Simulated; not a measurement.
### Glassy Ga2O3 (175 atoms): repeated cells from small to large

The cell holds 175 atoms: 70 Ga and 105 O. Its edges and angles: a = 12.715 Å, b = 12.715 Å, c = 12.715 Å, α = 90.0°, β = 90.0°, γ = 90.0°. 175 atoms (70 Fe, 105 O) placed at random at 4.52 g/cm^3, melted at 4500 K for 20 ps at fixed volume with the Morse and Coulomb pair potential with partial charges (Pedone, Malavasi, Menziani, Cormack and Segre, J. Phys. Chem. B 110, 11780 (2006)). Quenched from 4500 K to 300 K at 100 K/ps and fixed volume, held 5 ps. Then Fe was replaced by Ga (the potential has no terms for the new elements, so the cell is a start for a DFT relaxation).

- method: Kohn-Sham DFT, PBEsol, PAW (set soft_1), plane waves (and 2 further levels or steps)
- program: unnamed code
- settings of one run: cutoff 420 eV, 2×2×2 k-mesh, fixed occupations, threads 32, outputs asked (dos, eigenvalues, forces, populations, stress), repeats 1×1×1, PAW set soft 1
- cost: 6 runs, 6.7 min in all on 1 × NVIDIA GB200 with 32 threads of Arm Neoverse V2, shared host (the runs of this entry)
- notes: In some support-function runs the search for missed states was left out or partial. Between filled and empty levels lie 0.423 eV (on the run’s k-points); a semilocal functional tends to put such gaps too low. In a disordered cell it changes from sample to sample, and tail or defect levels can set it. The pressure of -16 GPa is that of one thermal frame, in which the classical model’s bond lengths enter as well as the volume, without the kinetic term.
- free energy per atom: -1833.9085 eV/atom
- pressure: -15.6 GPa
- r.m.s. force component: 0.6739 eV/Å
- spacing of highest filled and lowest empty level: 0.4235 eV
- wall time of the 6 DFT runs: 6.7 min

With support functions, the time grows as the 1.1 power of the atom count between the two largest sizes, 175 and 1400 atoms (16 and 23 SCF cycles). The smaller run is short enough for fixed overheads to flatten this slope. With the truncated density matrix, the time grows as the 1.3 power of the atom count between the two largest sizes, 1400 and 4725 atoms.

[Hosts, paths, dates, database ids (printed as entryN), source tags and the programs' standing remarks are cut or masked in the printed files.]
